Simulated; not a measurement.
# Bands by layer and vacuum level of bilayer H-MoTe2, part 3 of 4

Aim: the bands that angle-resolved photoemission would see on bilayer H-MoTe2, and the vacuum level.

What experiments report for this system:
- Band energy, valence band top at K minus valence band top at Gamma, bilayer: 0 eV (ARPES (45 eV synchrotron); exfoliated bilayer, measured at 30-40 K; K and Gamma tops degenerate only within experimental resolution; printed as 0 without uncertainty). “Direct Measurement of the Electronic Structure and band gap nature of atomic-layer-thick 2H-MoTe2”, 2020, arxiv:2001.05894.
- Band energy, P1 minus P2 PL peak separation (P1 tentatively interlayer exciton from upper conduction band CB2 at K; compared with splitting of two lowest conduction bands at K): 33.9 meV (photoluminescence, multi-Voigt fit; exfoliated bilayer on PDMS, no applied strain; 300 K; Tentative interlayer exciton assignment; separation of overlapping fitted exciton peaks, not a direct conduction-band splitting; P1 seen only at room temperature). “Strain Induced Indirect-to-Direct Bandgap Transition, Photoluminescence Enhancement, and Linewidth Reduction in Bilayer MoTe2”, 2022, arxiv:2209.11835.
- Spin–orbit splitting, valence band splitting at K, bilayer (SOC plus interlayer coupling): 225 meV (ARPES (45 eV synchrotron), Gaussian fit of EDC; exfoliated bilayer, measured at 30-40 K; splitting combines spin-orbit and interlayer coupling; measured at a different photon energy from the monolayer). “Direct Measurement of the Electronic Structure and band gap nature of atomic-layer-thick 2H-MoTe2”, 2020, arxiv:2001.05894.

DFT, PBEsol, plane-wave PAW, default files, scalar-relativistic (the session's first sound run).

So far, gap on the k-mesh (eV): step 2 (the crystal that the slab is cut from) 0.737.

## Step 4: Layer-resolved bands, DOS and potential (continued)

Maxima picked by a test of local sharpness, so broad peaks and shoulders can be missing; peaks within 0.45 eV of a curve's cut are left out. Valence peaks, by row:

```
photon energy (eV)  binding energy (eV)  height (% of the maximum within 13 eV)  main shell  its share (%)
              21.2                5.038                                   46.36       Te 5p          52.15
              21.2                1.838                                     100       Mo 4d           67.2
              21.2                1.138                                    96.6       Mo 4d          75.49
              40.8                11.09                                   11.62       Mo 4d          69.33
              40.8                4.988                                   36.91       Mo 4d           74.6
              40.8                1.838                                   96.15       Mo 4d          86.63
              40.8                1.088                                     100       Mo 4d          90.86
                60                11.19                                   28.92       Te 5s          70.67
                60                4.988                                   41.18       Mo 4d          62.71
                60                1.888                                   99.17       Mo 4d           78.8
                60                1.088                                     100       Mo 4d          85.22
              1487                11.24                                   52.45       Te 5s          86.81
              1487                5.088                                   55.06       Te 5p          65.89
              1487                2.988                                   72.96       Te 5p          51.06
              1487                1.888                                     100       Te 5p          48.57
              1487                1.188                                   88.76       Mo 4d          57.06
              5415                11.24                                     100       Te 5s           94.9
              5415                5.088                                   62.55       Te 5p          82.38
              5415                3.588                                   74.76       Te 5p          75.29
              5415                1.888                                    90.5       Te 5p          76.13
```

The planar mean, electrostatic potential oscillates, so the rows of the table below give means over windows of 1 Å about each position, cut where the curve ends. Its maxima inside the range that stand out by 2 % of the span (Å: eV): 7.7: -0.115, 11.2: -0.195, 12.8: 2.72, 14.4: -0.195, 17.9: -0.115. Its minima: 7.1: -3.70, 9.5: -14.8, 11.8: -3.66, 13.8: -3.66, 16.1: -14.8, 18.5: -3.70.

From the valence-band maximum. The planar mean, electrostatic potential by z; means over each step:

z (Å), planar mean, electrostatic potential (eV) and a bar from the least value:
```
        0        4.5 ##############################
        1        4.5 ##############################
        2        4.5 ##############################
        3        4.5 ##############################
        4        4.5 ##############################
        5        4.4 ##############################
        6        3.7 #############################
        7       -1.6 ###################
        8       -2.6 ##################
        9       -9.8 #####
       10       -9.6 #####
       11       -2.5 ##################
       12       -1.7 ###################
       13        1.5 #########################
       14       -2.0 ###################
       15       -4.8 ##############
       16      -12.6 
       17       -6.2 ###########
       18       -1.8 ###################
       19        0.7 #######################
       20        4.2 ##############################
       21        4.5 ##############################
       22        4.5 ##############################
       23        4.5 ##############################
       24        4.5 ##############################
       25        4.5 ##############################
```

Shapes are the site's partial DOS without matrix elements, which overweights lines from ligand s bands. Table of intensity, Mo L-beta2 by emission energy less the core level's binding energy, zero at the valence-band maximum; read off at these points:

```
emission energy less the core level's binding energy (eV)  intensity, Mo L-beta2 (% of the unpolarised maximum)
                                                   -15.00                                                  2.09
                                                   -14.50                                                  2.46
                                                   -14.00                                                  2.96
                                                   -13.50                                                  3.67
                                                   -13.00                                                  4.66
                                                   -12.50                                                  6.01
                                                   -12.00                                                  7.63
                                                   -11.50                                                  9.11
                                                   -11.00                                                  9.72
                                                   -10.50                                                  9.17
                                                   -10.00                                                  8.13
                                                    -9.50                                                  7.41
                                                    -9.00                                                  7.29
                                                    -8.50                                                  7.77
                                                    -8.00                                                  8.89
                                                    -7.50                                                  10.8
                                                    -7.00                                                  13.9
                                                    -6.50                                                  18.8
                                                    -6.00                                                  26.0
                                                    -5.50                                                  34.8
                                                    -5.00                                                  43.6
                                                    -4.50                                                  52.1
                                                    -4.00                                                  61.6
                                                    -3.50                                                  72.4
                                                    -3.00                                                  83.2
                                                    -2.50                                                  92.7
                                                    -2.00                                                  99.1
                                                    -1.81                                                 100.0
                                                    -1.50                                                  98.6
                                                    -1.00                                                  87.5
                                                    -0.50                                                  65.9
                                                     0.00                                                  43.5
                                                     0.50                                                  28.2
                                                     1.00                                                  19.2
```

Window up to 3.4 eV. Shell moments, by row:

```
element  shell  occupied states an atom  centre of occupied part (eV)  rms width of occupied part (eV)  centre up to the window's top (eV)  rms width up to the window's top (eV)
     Te     5s                    1.796                        -10.62                            2.668                               -9.99                                  3.798
     Te     5p                    4.017                        -3.443                            1.971                              -1.965                                  3.001
     Mo     5s                   0.5629                        -8.424                            4.249                              -6.864                                  5.375
     Mo    5p*                   0.2703                        -3.486                            2.918                             -0.3783                                   3.42
     Mo     4d                    5.533                        -2.994                            2.402                              -1.062                                  2.981
```

Broadened DOS, unweighted empty DOS against E, zero at the valence-band maximum; read off at these points:

```
E (eV)  broadened DOS, unweighted empty DOS (states/eV/cell)
 -0.96                                                     0
 -0.86                                                     0
 -0.66                                                     0
 -0.56                                                     0
 -0.46                                                1.6e-5
 -0.36                                                1.1e-4
 -0.16                                               0.00288
 -0.06                                                0.0115
  0.04                                                0.0388
  0.14                                                 0.111
  0.34                                                 0.584
  0.44                                                  1.09
  0.54                                                  1.81
  0.74                                                  3.76
  0.84                                                  4.88
  0.94                                                  5.99
  1.04                                                  6.98
  1.24                                                  8.03
  1.34                                                  7.96
  1.44                                                  7.55
  1.64                                                  6.32
  1.74                                                  5.73
  1.84                                                  5.26
  1.94                                                  4.92
  2.14                                                  4.47
  2.24                                                  4.24
  2.34                                                  3.99
  2.44                                                  3.78
  2.64                                                  3.98
  2.74                                                  4.37
```

Recipe: projected DOS times atomic cross section and asymmetry factor (unpolarised light, 90° from the beam), occupied states only, Fermi edge at 20 K, a Lorentzian width of 0.1 eV growing by 0.08 eV per eV of binding energy, and a resolution of 0.45 eV. Each atom is damped by exp[−depth/(λ cos θ)], θ = 45° from the normal, λ from the universal curve. Curves are cut 10 eV under the photon energy, above any shell that the free atom's threshold puts out of reach, or at the lower edge of the window: 11.2 eV at 21.2 eV, 15.2 eV at 40.8 eV, 15.2 eV at 60 eV, 15.2 eV at 1486.7 eV and 15.2 eV at 5414.7 eV. A star in tables and legends marks shells that hold the states left over by the projection (1.1 % of the filled ones), a stand-in for orbitals that the files don't project on. Matrix elements of the solid and inelastic losses aren't modelled, nor non-dipole terms, which matter above 3 keV.

Share of each shell in the spectrum's area (%), by photon energy:

```
shell  21.2 eV  40.8 eV  60 eV  1486.7 eV  5414.7 eV
Te 5s      0.1      2.4   13.5       25.0       43.1
Te 5p     36.0     14.4   18.2       40.0       46.9
Mo 5s      0.0      0.2    0.7        1.0        1.6
Mo 4d     63.7     83.0   66.8       33.6        8.1
```

Regions along c: top from 15.2 to 21.9 Å, middle from 10.4 to 15.2 Å.

States with weight above 0.08 nearest the zero at K of the zone, within the window kept, -6.2 to 3.7 eV (levels that the program groups as degenerate share a row):

```
E (eV)  weight, total  weight, top  weight, middle
 -3.89           2.00         0.68            0.64
 -3.19           2.00         0.72            0.55
 -2.16           2.00         0.65            0.70
 -0.65           1.00         0.43            0.13
 -0.44           1.00         0.46            0.09
  0.62           2.00         0.92            0.17
  1.01           1.00         0.37            0.26
  1.75           1.00         0.39            0.21
  2.07           2.00         0.85            0.30
  3.55           2.00         0.78            0.44
```

States with weight above 0.08 nearest the zero at Γ of the zone, within the window kept, -6.2 to 3.7 eV (levels that the program groups as degenerate share a row):

```
E (eV)  weight, total  weight, top  weight, middle
 -2.22           2.00         0.87            0.26
 -2.20           2.00         0.88            0.23
 -1.54           1.00         0.43            0.14
 -1.41           2.00         0.81            0.39
 -1.38           2.00         0.82            0.37
 -1.10           1.00         0.42            0.15
  0.00           1.00         0.23            0.54
  2.53           2.00         0.38            1.23
  2.71           2.00         0.68            0.63
  2.90           2.00         0.86            0.27
```

States with weight above 0.08 nearest the zero at M of the zone, within the window kept, -6.2 to 3.7 eV (levels that the program groups as degenerate share a row):

```
E (eV)  weight, total  weight, top  weight, middle
 -2.27           1.00         0.31            0.39
 -2.08           1.00         0.34            0.32
 -1.32           1.00         0.42            0.17
 -1.26           1.00         0.40            0.21
 -0.95           1.00         0.30            0.39
 -0.69           1.00         0.32            0.37
  0.93           1.00         0.47            0.07
  0.98           1.00         0.46            0.07
  1.21           1.00         0.43            0.13
  1.42           1.00         0.45            0.09
```

The largest force component on a free atom is 0.106 eV/Å. The relaxation held a dispersion term that this run leaves out, so the two needn't agree; the term doesn't enter the levels.

Measured cost: 15 s on 4 threads of Intel Xeon at 2.70GHz, shared host (SCF, states at listed k-points, fields at the nuclei and DOS, PBEsol, Te2Mo, 6 atoms, k-mesh 12×12×1, cutoff 420 eV).

(Part 3 of 4 ends here.)

[Logs are printed without paths, hosts, clocks, repeated set-up lines and the standing remarks that a program may print on its own settings, such as how far it seeks lower states.]

[Hosts, paths, dates, database ids (printed as entryN), source tags and the programs' standing remarks are cut or masked in the printed files.]

[Maps of the electrostatic potential energy from the program leave out the sawtooth potential of an applied field or a dipole correction, so their vacuum need not be flat; work functions include it.]
